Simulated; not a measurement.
## Angle-resolved view of monolayer LuBrO

Wanted: the bands by layer, the work function or ionisation potential, and valence spectra of monolayer LuBrO.

Program: an electronic-structure code. Level of theory: DFT, r2SCAN, plane-wave PAW, default files, scalar-relativistic, in the first sound run; inputs show where later runs differ. Results are calculated unless marked as measured.

Most raw output is cut from this account.

### Step 1. The starting structure

Symmetry: P4/nmm, No. 129, tetragonal system. The conventional cell has a = 3.765 Å, b = 3.765 Å, c = 8.354 Å, α = 90.00°, β = 90.00°, γ = 90.00°. Lu has 4 O at 2.18 Å and 5 Br at 3.12 to 3.85 Å and 8 Lu at 3.47 to 3.76 Å nearest. Nearest to Br lie 5 Lu at 3.12 to 3.85 Å. Nearest to O lie 4 Lu at 2.18 Å. Farther neighbours and most contacts between anions are not listed.

### Step 2. The crystal that the slab is cut from

The crystal itself, as given and without relaxation, is the reference for what the surface changes.

The input, input.yaml:

```yaml
crystal:
  lattice:
    - [3.7646, 0.0, 0.0]
    - [0.0, 3.7646, 0.0]
    - [0.0, 0.0, 8.354]
  atoms:
    - { symbol: Lu, position: [0.5, 0.0, 0.63276] }
    - { symbol: Lu, position: [0.0, 0.5, 0.36724] }
    - { symbol: Br, position: [0.0, 0.5, 0.8282] }
    - { symbol: Br, position: [0.5, 0.0, 0.1718] }
    - { symbol: O, position: [0.5, 0.5, 0.5] }
    - { symbol: O, position: [0.0, 0.0, 0.5] }
kpoints:
  mp_grid: { grid: [8, 8, 4] }
scf:
  occupations: { method: fermi_dirac, width: 0.02 }
  n_extra_bands: 12
hamiltonian:
  xc: r2scan
  pseudopotentials: { kind: paw }
output:
  forces: true
  stress: true
  efg: { contact_densities: true }
  dos:
    projected: true
    de: 0.05
    e_range: [-30, 12]
    nscf_kmesh: { grid: [10, 10, 6] }
```

Started as:

```console
> dft run input.yaml --threads 4 --pin off --max-ram 12288MiB --backend cpu --events-out ev --progress --plain --runs-dir out
```

It took 14 s on 4 threads of Intel Xeon Platinum 8375C at 2.90GHz (Ice Lake), shared host; peak memory 1 GiB.

This step gave:

```yaml
free_energy: -36223.9547 eV
fermi_energy: 10.18 eV
symmetry_operations: 16
pressure: -0.2076 GPa
gap_on_the_k_mesh: 4.761 eV
zero_of_energy: valence-band maximum
share_of_occupied_states_in_no_projected_shell: 0.002 of the occupied states in the window
```

This run's widths, added to any smearing of the DOS itself: Gaussian 0.3 eV, Lorentzian 0.05 eV plus 0.08 an eV of depth. Intensity against binding energy, zero at the valence-band maximum; values in % of the maximum within 13 eV:

| binding energy (eV) | 21.2 eV | 150 eV | 1486.7 eV | 5950 eV | 9251.7 eV |
| --- | --- | --- | --- | --- | --- |
| 0 | 12.3 | 1.05 | 1.02 | 2.13 | 3.10 |
| 2 | 50.6 | 34.8 | 35.0 | 38.3 | 41.2 |
| 4 | 29.7 | 3.02 | 2.50 | 4.20 | 5.81 |
| 6 | 0.935 | 0.287 | 0.284 | 0.488 | 0.741 |
| 8 | 0.308 | 0.122 | 0.132 | 0.373 | 0.692 |
| 10 | 0.156 | 0.0809 | 0.102 | 0.502 | 1.04 |
| 12 | - | 0.102 | 0.178 | 1.40 | 3.06 |
| 14 | - | 0.383 | 0.864 | 8.10 | 18.0 |
| 16 | - | 0.343 | 0.311 | 1.75 | 3.49 |
| 18 | - | 0.399 | 0.333 | 1.77 | 3.45 |
| 20 | - | 0.0935 | 0.165 | 1.55 | 3.40 |
| 22 | - | 0.0935 | 0.289 | 3.24 | 7.26 |
| 24 | - | 0.277 | 1.08 | 12.8 | 28.8 |
| 26 | - | 0.644 | 2.58 | 30.6 | 68.9 |

Maxima picked by a test of local sharpness, so broad peaks and shoulders can be missing; peaks within 0.45 eV of a curve's cut are left out. Valence peaks, by row:

| photon energy (eV) | binding energy (eV) | height (% of the maximum within 13 eV) | main shell | its share (%) |
| --- | --- | --- | --- | --- |
| 21.2 | 3.168 | 56.53 | O 2p | 57.72 |
| 21.2 | 2.368 | 56.37 | Br 4p | 47.2 |
| 21.2 | 0.6682 | 100 | Br 4p | 60.96 |
| 150 | 2.368 | 100 | Lu 4f | 99.08 |
| 1487 | 2.368 | 100 | Lu 4f | 98.75 |
| 5950 | 25.52 | 36.23 | Lu 5p | 99.54 |
| 5950 | 13.67 | 9.888 | Br 4s | 92.33 |
| 5950 | 2.368 | 100 | Lu 4f | 93.83 |
| 5950 | 1.218 | 13.45 | Br 4p | 49.01 |
| 5950 | 0.7182 | 15.3 | Br 4p | 71.62 |
| 9252 | 25.52 | 81.64 | Lu 5p | 99.65 |
| 9252 | 17.07 | 5.151 | O 2s | 46.27 |
| 9252 | 13.67 | 22 | Br 4s | 93.45 |
| 9252 | 2.368 | 100 | Lu 4f | 89.65 |
| 9252 | 0.7182 | 23.2 | Br 4p | 78.45 |

Recipe: projected DOS times atomic cross section and asymmetry factor (unpolarised light, 45° from the beam), occupied states only, Fermi edge at 20 K, a Lorentzian width of 0.05 eV growing by 0.08 eV per eV of binding energy, and a resolution of 0.3 eV. Curves are cut 10 eV under the photon energy, above any shell that the free atom's threshold puts out of reach, or at the lower edge of the window: 11.2 eV at 21.2 eV, 27.4 eV at 150 eV, 27.4 eV at 1486.7 eV, 27.4 eV at 5950 eV and 27.4 eV at 9251.7 eV. Matrix elements of the solid and inelastic losses aren't modelled, nor non-dipole terms, which matter above 3 keV.

Share of each shell in the spectrum's area (%), by photon energy:

| shell | 21.2 eV | 150 eV | 1486.7 eV | 5950 eV | 9251.7 eV |
| --- | --- | --- | --- | --- | --- |
| Lu 5p | 0.0 | 2.2 | 8.9 | 45.7 | 59.2 |
| Lu 5d | 12.8 | 0.1 | 1.1 | 2.4 | 2.1 |
| Lu 4f | 3.8 | 88.1 | 82.5 | 33.5 | 18.4 |
| Br 4s | 0.0 | 0.8 | 1.8 | 7.8 | 10.1 |
| Br 4p | 43.9 | 1.5 | 4.1 | 8.4 | 8.0 |
| O 2s | 0.0 | 2.2 | 1.2 | 1.7 | 1.5 |
| O 2p | 39.5 | 5.0 | 0.3 | 0.1 | 0.1 |

### Step 3. Relaxing the atoms

System of this step: LuBrO. The cell holds 6 atoms: 2 Br, 2 Lu and 2 O. Cell: a = 3.765 Å, b = 3.765 Å, c = 20.484 Å, α = 90.0°, β = 90.0°, γ = 90.0°. It derives from LuBrO. How the cell was made: sheets cut from a layered crystal; 1 sheet. Regions: L1, 1 atom (1 Br); L2, 1 atom (1 Lu); L3, 2 atoms (2 O); in, 1 atom (1 Lu); rest, 1 atom (1 Br). Vacuum lies along c.

The cut or typed positions aren't at rest, and spectra shift with geometry, so the relaxation comes first. A dispersion term is on.

The input, input.yaml:

```yaml
crystal:
  lattice:
    - [3.7646, 0.0, 0.0]
    - [0.0, 3.7646, 0.0]
    - [0.0, 0.0, 20.4835656]
  atoms:
    - { symbol: Br, position: [0.0, 0.5, 0.633852809] }
    - { symbol: Lu, position: [0.5, 0.0, 0.554144726] }
    - { symbol: O, position: [0.5, 0.5, 0.5] }
    - { symbol: O, position: [0.0, 0.0, 0.5] }
    - { symbol: Lu, position: [0.0, 0.5, 0.445855274] }
    - { symbol: Br, position: [0.5, 0.0, 0.366147191] }
kpoints:
  mp_grid: { grid: [6, 6, 1] }
scf:
  occupations: { method: fermi_dirac, width: 0.02 }
  n_extra_bands: 8
hamiltonian:
  xc: r2scan
  pseudopotentials: { kind: paw }
  dispersion: d3bj
output:
  forces: true
  write_potential: true
  volumetric_format: []
relax:
  f_tol: 0.03
  max_steps: 45
```

The job ended after 19 s (4 threads; peak memory 1.4 GiB; 70 s of CPU time).

The steps of the relaxation:

| step | energy less that of the first step (eV) | largest force component (eV/Å) |
| --- | --- | --- |
| 1 | 0.0000 | 0.2280 |
| 2 | -0.0009 | 0.1446 |
| 3 | -0.0028 | 0.0019 |
| 4 | -0.0028 | 0.0018 |

The run keeps the 16 symmetry operations that it works with, so distortions that break them were not tested.

Final coordinates:

```xyz
6
Lattice="3.7646 0.0000 0.0000 0.0000 3.7646 0.0000 0.0000 0.0000 20.4836" Properties=species:S:1:pos:R:3
Br    0.0000    1.8823   12.9928
Lu    1.8823    0.0000   11.3415
O     1.8823    1.8823   10.2418
O     0.0000    0.0000   10.2418
Lu    0.0000    1.8823    9.1421
Br    1.8823    0.0000    7.4907
```

Numbers from this step:

```yaml
free_energy: -36224.4279 eV
fermi_energy: 1.164 eV
gap_on_the_k_mesh: 5.069 eV
ionisation_potential_upper_face: 7.573 eV
upper_vacuum_level_less_the_lowest_empty_level_kohn_sham_affinity: 2.504 eV
ionisation_potential_lower_face: 7.573 eV
```

The relaxation ends 0.5 meV an atom lower, with a largest force component of 0.0018 eV/Å.

[end of part 1 of 3]

[Logs are printed without paths, hosts, clocks, repeated set-up lines and the standing remarks that a program may print on its own settings, such as how far it seeks lower states.]

[Hosts, paths, dates, database ids (printed as entryN), source tags and the programs' standing remarks are cut or masked in the printed files.]

[Maps of the electrostatic potential energy from the program leave out the sawtooth potential of an applied field or a dipole correction, so their vacuum need not be flat; work functions include it.]
